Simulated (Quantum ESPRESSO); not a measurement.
# CaF2 (Fluorite): electronic free energy of the static lattice less the lowest against volume, fitted and tested on a withheld row

System: CaF2 (Fluorite), 1 Ca and 2 F in the cell, space group Fm-3m. From the study “CaF2 (Fluorite): from Born charge to LO-TO splitting”.

Method: DFT LDA, scalar-relativistic, plane waves, PseudoDojo norm-conserving pseudopotentials (Quantum ESPRESSO 7.5). Settings shared by all rows: cutoff 92 Ry, 8×8×8 k-mesh, fixed occupations, SCF threshold 1.00e-12 Ry.

Each row is one run; the cell is scaled evenly and the fractional positions agree within 0.0002.

Computed values, one withheld (times on 4 MPI ranks of Arm Neoverse V1, shared host):

```csv
volume (Å³/atom),electronic free energy of the static lattice less the lowest (meV/atom),time
11.797,16.10,12 s
12.174,?,13 s
12.55,0.00,14 s
12.927,3.39,14 s
13.303,12.86,13 s
```

Fit the rows given and predict the electronic free energy of the static lattice less the lowest at volume = 12.174 Å³/atom.

**Law.** Energy against volume follows the Birch–Murnaghan form, which is a polynomial in the Eulerian strain: second order (which fixes B′ at 4), a parabola in t = (V/12.55)^(−2/3) − 1. In symbols, E = c0 + c1 t + c2 t², with electronic free energy of the static lattice less the lowest in meV/atom.

**Fit.** Least squares on 4 rows gives c0 = 0.021317, c1 = 4.2457 and c2 = 8963.47.

```csv
volume (Å³/atom),t,computed,fit,computed − fit
11.797,0.042113,16.10,16.097,0.003
12.55,0,0.00,0.021,-0.021
12.927,-0.019538,3.39,3.360,0.030
13.303,-0.038101,12.86,12.872,-0.012
```

The slope vanishes at t = -2.37e-4, so the minimum lies at V = 12.55 × (1 + t)^(−3/2) = 12.55 Å³/atom. There B = V d²E/dV² = (4/9)(1 + t)² (d²E/dt²) / V = 102 GPa.

**Prediction.** At volume = 12.174 Å³/atom, t = 0.020486, so the law predicts 3.870 meV/atom. The computed value is 3.80 meV/atom, 0.070 below the prediction. The row lies between fitted rows, so this is an interpolation.

[Host names and launcher messages were left out of these logs when they were recorded.]

[Logs are printed without paths, hosts, clocks, repeated set-up lines and the standing remarks that a program may print on its own settings, such as how far it seeks lower states.]

[Hosts, paths, dates, database ids (printed as entryN), source tags and the programs' standing remarks are cut or masked in the printed files.]
